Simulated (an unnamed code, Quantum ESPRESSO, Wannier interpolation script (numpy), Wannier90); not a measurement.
# Fe4N: Hall conductivities by two programs, part 2 of 2

The same cell of Fe4N goes through two programs. Which numbers are robust?

unnamed code, and Quantum ESPRESSO with Wannier90; PBE, plane waves, spinors with spin–orbit coupling; Wannier interpolation.

So far. Step 4 (Interpolation on dense meshes): On the meshes from coarse to fine the spin Hall component z:xy at 300 K reads -2, -1 and -4 (hbar/e) S/cm. The value is small, and the last step changes it by about 3. Step 5 (Self-consistent run, Quantum ESPRESSO): The run ends ferromagnetic, in the typed pattern.

## (6) States on the Wannier mesh

Level of this step: PBE plane-wave DFT on spinors with spin-orbit coupling, PseudoDojo norm-conserving fully relativistic potentials (Quantum ESPRESSO).

This interface needs every point of a uniform mesh, without symmetry, and many empty states for the outer window.

nscf.in reads:

```
&control
  calculation = 'nscf', prefix = 'w', outdir = './tmp', pseudo_dir = './pseudo', verbosity = 'low'
/
&system
  ibrav = 0, nat = 5, ntyp = 2
  ecutwfc = 77
  occupations = 'smearing', smearing = 'fd', degauss = 0.003675
  nbnd = 194
  noncolin = .true., lspinorb = .true.
  starting_magnetization(1) = 0.262, angle1(1) = 0.0000, angle2(1) = 0.0000
  nosym = .true., noinv = .true.
/
&electrons
  conv_thr = 1e-09, mixing_beta = 0.4, mixing_mode = 'plain', electron_maxstep = 100, diago_full_acc = .true.
/
CELL_PARAMETERS angstrom
 3.67367300 0.00000000 0.00000000
 0.00000000 3.67367300 0.00000000
 0.00000000 0.00000000 3.67367300
ATOMIC_SPECIES
 Fe 1.0 Fe.upf
 N 1.0 N.upf
ATOMIC_POSITIONS crystal
 Fe 0.00000000 0.50000000 0.50000000
 Fe 0.50000000 0.50000000 0.00000000
 Fe 0.50000000 0.00000000 0.50000000
 Fe 0.00000000 0.00000000 0.00000000
 N 0.50000000 0.50000000 0.50000000
K_POINTS crystal
64
 0.0000000000 0.0000000000 0.0000000000 0.01562500
 0.0000000000 0.0000000000 0.2500000000 0.01562500
 0.0000000000 0.0000000000 0.5000000000 0.01562500
 ... (the rest of the uniform mesh)
```

Command:

```sh
OMP_NUM_THREADS=1 mpirun -n 16 pw.x -nk 8 -in nscf.in > nscf.out
```

The program printed:

```text
[excerpt: banner, timings and solver notes left out]
[banner, memory and clock lines left out]
     bravais-lattice index     =            0
     lattice parameter (alat)  =       6.9422  a.u.
     unit-cell volume          =     334.5785 (a.u.)^3
     number of atoms/cell      =            5
     number of atomic types    =            2
     number of electrons       =        69.00
     number of Kohn-Sham states=          194
     kinetic-energy cutoff     =      77.0000  Ry
     charge density cutoff     =     308.0000  Ry
[...]
61.5411  62.0678  63.6346  63.6640  64.1317  64.1626  64.8475  65.3803
    65.5138  65.6766  65.7185  65.8974  66.3918  66.4023  66.4161  66.4325
    66.8544  66.8800  69.4362  69.7869  69.9699  69.9779  70.4129  70.4193
    71.0773  71.0927  71.4264  71.5482  71.9082  71.9199  71.9327  72.4326
    72.8665  72.8714
     the Fermi energy is    19.0966 ev
     (compare with:    19.1060 eV, computed in scf)
     XML data file, pseudopotentials, collected wavefunctions
```

## (7) The interface to Wannier90

Overlaps between neighbouring points give spreads and the position operator; the spin matrices serve the spin current.

pw2wan.in reads:

```
&inputpp
  outdir = './tmp', prefix = 'w', seedname = 'w'
  write_mmn = .true., write_amn = .true., write_spn = .true., spn_formatted = .true.
/
```

Command:

```sh
OMP_NUM_THREADS=1 mpirun -n 16 pw2wannier90.x -in pw2wan.in > pw2wannier90.out
```

The program printed:

```text
[excerpt: banner, timings and solver notes left out]
[banner, memory and clock lines left out]
     Reading nscf_save data
     ./tmp/w.save/
     IMPORTANT: XC functional enforced from input :
     Exchange-correlation= PBE
                           (   1   4   3   4   0   0   0)
     Any further DFT definition will be discarded
     Please, verify this is what you really want
     Reading collected, re-writing distributed wavefunctions
      Spin CASE ( non-collinear )
  Wannier mode is: standalone
  -----------------
  *** Reading nnkp
  -----------------
[...]
0.000000    0.500000    0.500000  1  1  1    1.000000
[... cut ...]
  *** Compute  A projections
  Number of local k points =       64
  AMN calculated
  ---------------
  *** Compute  M
  ---------------
  Number of local k points =       64
  MMN calculated
  ------------------
  *** Compute  Spin
  ------------------
  Number of local k points =       64
  SPIN calculated
  *** Orbital terms are not computed
  *** SHC terms are not computed
  ----------------
  *** Write bands
  ----------------
  *** Plot info is not printed
  *** Parity info is not printed
  ------------
  *** Stop pp
  ------------
     Internal routines:
     Internal routines:
```

## (8) Wannier90

Wannier90 first disentangles the subspace, then fixes the gauge.

w.win reads:

```
num_wann = 80
num_bands = 162
exclude_bands = 1-32
dis_win_max = 71.98
dis_froz_max = 22.11
dis_num_iter = 200
dis_conv_tol = 1e-7
dis_mix_ratio = 0.8
num_iter = 200
conv_tol = 1e-6
conv_window = 4
num_print_cycles = 50
guiding_centres = true
spinors = true
spn_formatted = true
write_u_matrices = true
begin projections
f=0.000000,0.500000,0.500000:s;p;d
f=0.500000,0.500000,0.000000:s;p;d
f=0.500000,0.000000,0.500000:s;p;d
f=0.000000,0.000000,0.000000:s;p;d
f=0.500000,0.500000,0.500000:s;p
end projections
begin unit_cell_cart
ang
 3.67367300 0.00000000 0.00000000
 0.00000000 3.67367300 0.00000000
 0.00000000 0.00000000 3.67367300
end unit_cell_cart
begin atoms_frac
Fe 0.00000000 0.50000000 0.50000000
Fe 0.50000000 0.50000000 0.00000000
Fe 0.50000000 0.00000000 0.50000000
Fe 0.00000000 0.00000000 0.00000000
N 0.50000000 0.50000000 0.50000000
end atoms_frac
mp_grid = 4 4 4
begin kpoints
 0.0000000000 0.0000000000 0.0000000000
 0.0000000000 0.0000000000 0.2500000000
 0.0000000000 0.0000000000 0.5000000000
 ... (the rest of the uniform mesh)
end kpoints
```

Command:

```sh
OMP_NUM_THREADS=1 mpirun -n 16 wannier90.x w > wannier90.out
```

The program printed:

```text
[excerpt: banners, tables of k-points and intermediate centres left out]
                                    SYSTEM
                                    ------
                              Lattice Vectors (Ang)
                    a_1     3.673673   0.000000   0.000000
                    a_2     0.000000   3.673673   0.000000
                    a_3     0.000000   0.000000   3.673673
                   Unit Cell Volume:      49.57943  (Ang^3)
                        Reciprocal-Space Vectors (Ang^-1)
                    b_1     1.710328   0.000000   0.000000
[...]
 All done: wannier90 exiting
```

Read from the output:

- gauge-invariant spread: 41.09 Å²
- diagonal spread: 0.001436 Å²
- off-diagonal spread: 12.23 Å²
- total spread: 53.33 Å²

Interpolated by postw90 (geninterp) along a path through the zone, the model misses the run's bands near the Fermi energy by 7.1 meV r.m.s. (89 meV at most).

## (9) Sums over the zone

The same sums are made on Wannier90's model.

A script takes Wannier90's subspace and gauge as they are, with no iterations of its own, and reads the exact spin matrices. Pairs of states closer than 0.02 eV are damped in the spin and orbital sums (the key broadening serves the optics alone). Meshes are rounded to multiples of the Wannier mesh, and the results are averaged over the point group, which imposes its zeros and equalities. Vectors are given as (σ_yz, σ_zx, σ_xy). The axis is that of the majority spin, which the programs print as a positive magnetization (up less down electrons); the magnetic moment of electrons points against their spin, so papers that count along it give the other sign.

berry.in reads:

```
seed = w
model = wannier90
reduce_mesh = true
fermi_energy = 19.10597
temperature = 300
threads = 16
electrons = 37
moments = 0.000 -0.000 1.967  -0.000 0.000 1.967  -0.000 -0.000 1.967  -0.000 -0.000 2.667  0.000 -0.000 0.034
meshes = 28 28 28  56 56 56  84 84 84
outer_window = 0.5 71.98
frozen_window = 0.5 22.11
broadening = 0.2
plane = -0.5 -0.5 -0.0  1 0 0  0 1 0
plane_points = 61
node_window = 0.2
node_mesh = 10
```

Command:

```sh
python berry.py berry.in
```

The program printed:

```text
Wannier interpolation of Berry-phase quantities

 bands 162, functions 80, k-points 64 (4 4 4), neighbours 6
 states in the outer window: 152 to 161; frozen: 48 to 51
 subspace: Omega_I = 41.0921 A^2 [...]; least singular value of the projections 2.39e-01; [...]; share on the trial orbitals 0.9876
 total spread 53.3284 A^2
   n      centre (A)                     spread (A^2)
   1   -0.2081    2.3731    2.0300     0.8093
   2    0.1002    1.2433    1.7703     0.7784
   3   -0.1046    1.9372    1.2275     0.8179
   4    0.0720    1.7871    2.4615     0.7933
   5    0.5397    1.9105    1.8964     0.8625
   6   -0.5360    1.8333    1.8362     0.8516
[...]
sums are averaged over 16 operations of the point group (8 with time reversal)
 Fermi level of the model for 37 electrons at 300 K: 19.1194 eV (+13 meV from the typed one)
 model ready after 25 s

 anomalous Hall conductivity at the Fermi level (S/cm)
   mesh            T = 0: yz          zx          xy    |  T: yz          zx          xy       seconds   points summed
   28   28   28          0.0         0.0     -1601.5  |         0.0         0.0     -1171.4      35.4     21952
   56   56   56          0.0         0.0     -1482.8  |         0.0         0.0     -1331.6      29.6     18432
   84   84   84          0.0         0.0     -1589.6  |         0.0         0.0     -1264.0      71.3     46464
 mesh 28 28 28: spin Hall z:xy x:yz y:zx      -1.6     -77.5     -81.0; orbital    1998.1    2044.8    2063.2; Nernst   0.000   0.000  -2.652
 mesh 56 56 56: spin Hall z:xy x:yz y:zx     -19.4     -52.3     -84.4; orbital    1993.8    2045.8    2082.2; Nernst   0.000   0.000  -1.719
 mesh 84 84 84: spin Hall z:xy x:yz y:zx     -22.5     -58.6     -92.0; orbital    1987.6    2033.8    2072.9; Nernst   0.000   0.000  -2.537
 largest part removed by the averaging on the shifted mesh 28 28 28 (noise of model and mesh): ahc 63, shc 20, ohc 56

 at the Fermi level, T = 300 K: states below 37.000, density of states 6.806 /eV a cell
 anomalous Nernst conductivity yz zx xy (A/(m K)):     0.000     0.000    -2.537
 plasma energies xx yy zz (eV):    4.123    4.123    4.138
 spin moment of the model (muB):    0.000    0.000    9.341
 orbital moment about the atoms (muB):   0.0000   0.0000   0.2885
 spin Hall conductivity ((hbar/e) S/cm); rows current, columns field
   x         0.0        0.0        0.0
             0.0        0.0      -58.6
             0.0       92.0        0.0
   y         0.0        0.0       58.6
             0.0        0.0        0.0
           -92.0        0.0        0.0
   z         0.0      -22.5        0.0
            22.5        0.0        0.0
             0.0        0.0        0.0
 orbital (atom-centred) Hall conductivity ((hbar/e) S/cm); rows current, columns field
   x         0.0        0.0        0.0
             0.0        0.0     2033.8
             0.0    -2072.9        0.0
   y         0.0        0.0    -2033.8
             0.0        0.0        0.0
          2072.9        0.0        0.0
   z         0.0     1987.6        0.0
         -1987.6        0.0        0.0
             0.0        0.0        0.0
[...]
curvature map on 61 x 61 points: largest |Omega| x y z (A^2)     2485.1     2923.8      141.1

 touching points of neighbouring bands within 0.2 eV: 40 found (49 s; the search isn't exhaustive)
    k (fractional)              lower band  E-EF (eV)  Chern number
  -0.2951  -0.3413   0.0000       37      -0.028 line or unresolved
   0.2067  -0.1767   0.2146       36       0.063 line or unresolved
   0.2212   0.2251   0.2156       36       0.068 line or unresolved
  -0.0031  -0.0068   0.0152       38       0.160 line or unresolved
  -0.3300  -0.3181  -0.3336       36      -0.072 line or unresolved
   0.2380  -0.2700  -0.0953       38       0.032 line or unresolved
  -0.3498  -0.2922   0.0003       37      -0.029 line or unresolved
   0.2866   0.2327  -0.0882       38       0.031 line or unresolved
   0.2349   0.2876  -0.0864       38       0.029 line or unresolved
  -0.2182  -0.3579  -0.0038       38       0.044 line or unresolved
  -0.2788   0.2331  -0.0932       38       0.033 line or unresolved
   0.4512  -0.1547   0.4986       37      -0.036 line or unresolved
   0.2014  -0.2295  -0.1469       38       0.075 line or unresolved
   0.2983   0.3213  -0.0016       37      -0.021 line or unresolved
  -0.4077  -0.1743  -0.0027       38       0.116 line or unresolved
  -0.4298   0.1593  -0.1166       37       0.163 line or unresolved
   0.4297  -0.1606  -0.1141       37       0.160 line or unresolved
  -0.1611  -0.4321  -0.1134       37       0.157 line or unresolved
  -0.3016   0.1282   0.1851       37       0.055 line or unresolved
  -0.2851   0.4074  -0.2801       38       0.025       +1
   0.3154   0.3158  -0.0480       36      -0.031 line or unresolved
  -0.2264   0.2012  -0.1490       38       0.076 line or unresolved
  -0.1987  -0.1967   0.1679       37       0.059 line or unresolved
  -0.1281  -0.3074   0.1842       37       0.058 line or unresolved
  -0.1277   0.3547   0.1516       38       0.111 line or unresolved
  -0.0479   0.0441   0.2320       38       0.171 line or unresolved
   0.0371   0.1531  -0.1720       38       0.158 line or unresolved
  -0.1688   0.0177   0.1449       38       0.173 line or unresolved
  -0.1815  -0.1853  -0.2724       37       0.071 line or unresolved
   0.0000   0.4978  -0.2775       37      -0.079 line or unresolved
  -0.3268  -0.3209  -0.3092       37      -0.017 line or unresolved
  -0.3235  -0.3244  -0.0397       36      -0.042 line or unresolved
  -0.3192   0.3186  -0.0446       36      -0.036 line or unresolved
   0.2770   0.1478  -0.1950       37       0.054 line or unresolved
  -0.3199   0.3172   0.0442       36      -0.038 line or unresolved
   0.1462   0.3206  -0.1594       37       0.075 line or unresolved
   0.0071   0.4971  -0.4996       36      -0.004 line or unresolved
  -0.1020   0.2555  -0.2554       38       0.035 line or unresolved
  -0.2900   0.3610  -0.0013       37      -0.035 line or unresolved
   0.4920   0.4987  -0.1277       37       0.031 line or unresolved

 done after 243 s
```

The job ended after 4.1 min (16 threads; peak memory 1.1 GiB; 39 min of CPU time).

The model follows the run's bands within 1.5 eV of the Fermi energy to 7.1 meV r.m.s. and 89 meV at worst, inside the 50 and 400 meV that were set as limits.

On the meshes from coarse to fine the Hall conductivity along the spin axis at 300 K reads -1171, -1332 and -1264 S/cm. The last step changes it by about 5 %.

On the meshes from coarse to fine the spin Hall component z:xy at 300 K reads -2, -19 and -22 (hbar/e) S/cm. The value is small, and the last step changes it by about 3.

## (10) The two chains compared

Potentials: norm-conserving in the unnamed code, norm-conserving in Quantum ESPRESSO (the same PseudoDojo files). Cutoffs 980 and 1047.6 eV, self-consistent meshes 6×6×6 and 6×6×6, smearing 0.05 and 0.05 eV.

```
                                              quantity   unnamed  Quantum ESPRESSO
          Hall conductivity along the spin axis (S/cm)     -1349             -1264
                spin Hall conductivity ((hbar/e) S/cm)        -4               -22
miss along the path near the Fermi energy, r.m.s. (eV)  0.004642            0.0071
```

The runs together. The anomalous Hall conductivity by shift of the Fermi energy, zero at the neutral filling:

```
shift of the Fermi energy (eV)  unnamed (S/cm)  Quantum ESPRESSO (S/cm)
                         -1.50           -343                     -433
                         -1.40          -1020                    -1129
                         -1.30           -589                     -650
                         -1.20          -78.6                     -100
                         -1.10           41.4                     93.1
                         -1.00           -132                     -158
                         -0.90           -553                     -603
                         -0.80           -523                     -442
                         -0.65           -796                     -696
                         -0.55           -375                     -375
                         -0.45           -239                     -233
                         -0.35           -267                     -151
                         -0.25           -515                     -504
                         -0.15          -1350                    -1386
                         -0.05          -1491                    -1423
                          0.00          -1349                    -1264
                          0.05          -1262                    -1058
                          0.15          -1019                     -820
                          0.25           -841                     -760
                          0.35           -715                     -618
                          0.45           -668                     -596
                          0.55           -767                     -717
                          0.65           -698                     -553
                          0.80           -581                     -553
                          0.90           -666                     -681
                          1.00           -522                     -384
                          1.10           -234                     -249
                          1.20           -191                     -187
                          1.30           -672                     -672
                          1.40           -931                     -749
                          1.50           -180                     -203
```

## (11) Size in conductance quanta

The volume an atom is 9.92 Å³, and its cube root, d = 2.15 Å, serves as a length scale. One conductance quantum over that length gives (e²/h)/d = 3.874×10⁻⁵ S / 2.15×10⁻⁸ cm = 1802 S/cm. The computed -1264 S/cm is -0.70 of that. For a sample with a resistivity of 50 μΩ cm (σ = 2×10⁴ S/cm, a value assumed for the example) the Hall angle would be -1264/20000 = -6.3 %.

## (12) Outcome

| Quantity | Value |
| --- | --- |
| Hall conductivity along the spin axis, the unnamed code | -1349 S/cm |
| Hall conductivity along the spin axis, Quantum ESPRESSO | -1264 S/cm |
| spin Hall conductivity, the unnamed code | -4 (hbar/e) S/cm |
| spin Hall conductivity, Quantum ESPRESSO | -22 (hbar/e) S/cm |

In words: The Hall conductivities, -1349 and -1264, differ by 6.3 % of the larger. At the Fermi energy the spin Hall values are small in both programs, -4 and -22. In doubt for the unnamed code: the spin Hall value (on the coarsest mesh the averaging over the point group removed a part that isn't small against it). A shift of the Fermi energy by ±0.1 eV moves the largest component of the unnamed-code model between -1534 and -1062 S/cm. Leaving out the off-diagonal position elements (the tight-binding limit) moves the Hall vector by 0.0078 %. In doubt for Quantum ESPRESSO: the spin Hall value (on the coarsest mesh the averaging over the point group removed a part that isn't small against it). Over the scan the two curves (xy) lie furthest apart at a shift of 0.05 eV (-1262 against -1058), which is 13 % of the larger curve's peak. Both models are summed by one script on like meshes, so this tests the states and the Wannier functions, not the sum. The spin operators differ too: projected for the unnamed code, exact for Quantum ESPRESSO. postw90, at 0 K, on coarse meshes and at the typed Fermi energy, gives a Hall vector of (31, 29, -980) S/cm on 20×20×20 and a spin Hall component z:xy of -34.8 on 20×20×20; sums at 0 K on such meshes scatter, so these are rough checks. The self-consistent runs give net moments of 9.29 and 9.30 μB a cell. In the results only the spin Hall component with the spin along the moments is given; where spin–orbit splittings are small, it also hangs on the damping of close pairs (0.02 eV here). Only the intrinsic part is computed; wherever there are carriers, scattering adds side-jump and skew parts of either sign. The typed magnetic state was kept; it was not shown to be the lowest, and a real sample may order otherwise. The cell comes from a database of computed structures and need not be a phase that has been made.

[Logs and program files are shortened in this print: banners, set-up blocks, solver, clock and traceback lines can be left out without a mark of their own.]

[Logs are printed without paths, hosts, clocks, repeated set-up lines and the standing remarks that a program may print on its own settings, such as how far it seeks lower states.]

[Hosts, paths, dates, database ids (printed as entryN), source tags and the programs' standing remarks are cut or masked in the printed files.]

[Where a cell is said to come from a database of computed structures, the database is the Materials Project.]

[Lattice constants of own cells that a recipe calls measured were typed without a cited source.]

[This study's Quantum ESPRESSO runs used version 7.5.]
